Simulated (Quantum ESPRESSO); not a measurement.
# Zr (Zirconium): heat capacity C_V against temperature, fitted and tested on a withheld row

System: Zr (Zirconium), 2 Zr in the cell, space group P6_3/mmc. Cell as run: a = 3.187, b = 3.187, c = 5.112 Å, angles 90.0, 90.0, 120.0°, 2 atoms. From the study “Zr (Zirconium): from the cell to the phonon bands”.

Method: DFT PBEsol, scalar-relativistic, plane waves, PseudoDojo norm-conserving pseudopotentials (Quantum ESPRESSO 7.5). Settings shared by all rows: cutoff 66 Ry, 15×15×8 k-mesh, Marzari-Vanderbilt occupations, smearing width 0.02 Ry, 3×3×2 q-mesh, acoustic sum rule “crystal”, DOS mesh 16×16×9. These are harmonic frequencies at zero temperature: anharmonic shifts and linewidths and thermal expansion are left out.

Harmonic thermodynamic functions per atom, summed over the density of states scaled to three modes an atom; melting is ignored.

Results; the value marked ? is withheld:

| temperature (K) | heat capacity C_V (J/mol-atom/K) |
| --- | --- |
| 0 | 0.00 |
| 50 | 9.83 |
| 100 | 18.72 |
| 200 | 23.10 |
| 300 | ? |
| 400 | 24.46 |
| 500 | 24.63 |
| 600 | 24.73 |
| 700 | 24.78 |
| 800 | 24.82 |
| 900 | 24.85 |
| 1000 | 24.86 |

Choose a law, fit it, and give the withheld heat capacity C_V (temperature = 300 K).

**Law.** At high temperature the harmonic heat capacity approaches 3R as C_V = 3R (1 − Θ²/20T² + b/T⁴), a parabola in 1/T², with Θ the second-moment Debye temperature. Only rows above 0.85 × 3R are used. In symbols, C_V = c0 + c1 w + c2 w², w = 10⁴/T², with heat capacity C_V in J/mol-atom/K.

**Fit.** Least squares on 8 rows gives c0 = 24.9418, c1 = -7.8229 and c2 = 1.8223.

| temperature (K) | w | computed | fit | computed − fit |
| --- | --- | --- | --- | --- |
| 200 | 0.25 | 23.10 | 23.100 | 0.000 |
| 400 | 0.0625 | 24.46 | 24.460 | 0.000 |
| 500 | 0.04 | 24.63 | 24.632 | -0.002 |
| 600 | 0.027778 | 24.73 | 24.726 | 0.004 |
| 700 | 0.020408 | 24.78 | 24.783 | -0.003 |
| 800 | 0.015625 | 24.82 | 24.820 | 0.000 |
| 900 | 0.012346 | 24.85 | 24.845 | 0.005 |
| 1000 | 0.01 | 24.86 | 24.864 | -0.004 |

The intercept, 24.94, stands against 3R = 24.94 J/(mol K). From the linear term, Θ = √(−20 × 10⁴ c1 / c0) = 250 K.

**Prediction.** At temperature = 300 K, w = 0.11111, so the law predicts 24.095 J/mol-atom/K. The computed value is 24.10 J/mol-atom/K, within one unit of its last digit of the prediction. The row lies between fitted rows, so this is an interpolation. The miss is of the size of the rounding of the printed values.

Measured cost of this study's runs, whether or not they are used above (PBEsol, Zr, 2 atoms, k-mesh 15×15×8, cutoff 66 Ry, q-mesh 3×3×2), on shared hosts:

| program | run | hardware | wall time |
| --- | --- | --- | --- |
| Quantum ESPRESSO's ph.x | phonons by linear response | 4 MPI ranks of Arm Neoverse V1 | 1.7 h |
| Quantum ESPRESSO's matdyn.x | phonon density of states, Eliashberg function | 1 thread of Arm Neoverse V1 | 25 s |

Each time is that of one step. Some steps read the files of earlier runs, which need not all be listed here.

[Hosts, paths, dates, database ids (printed as entryN), source tags and the programs' standing remarks are cut or masked in the printed files.]
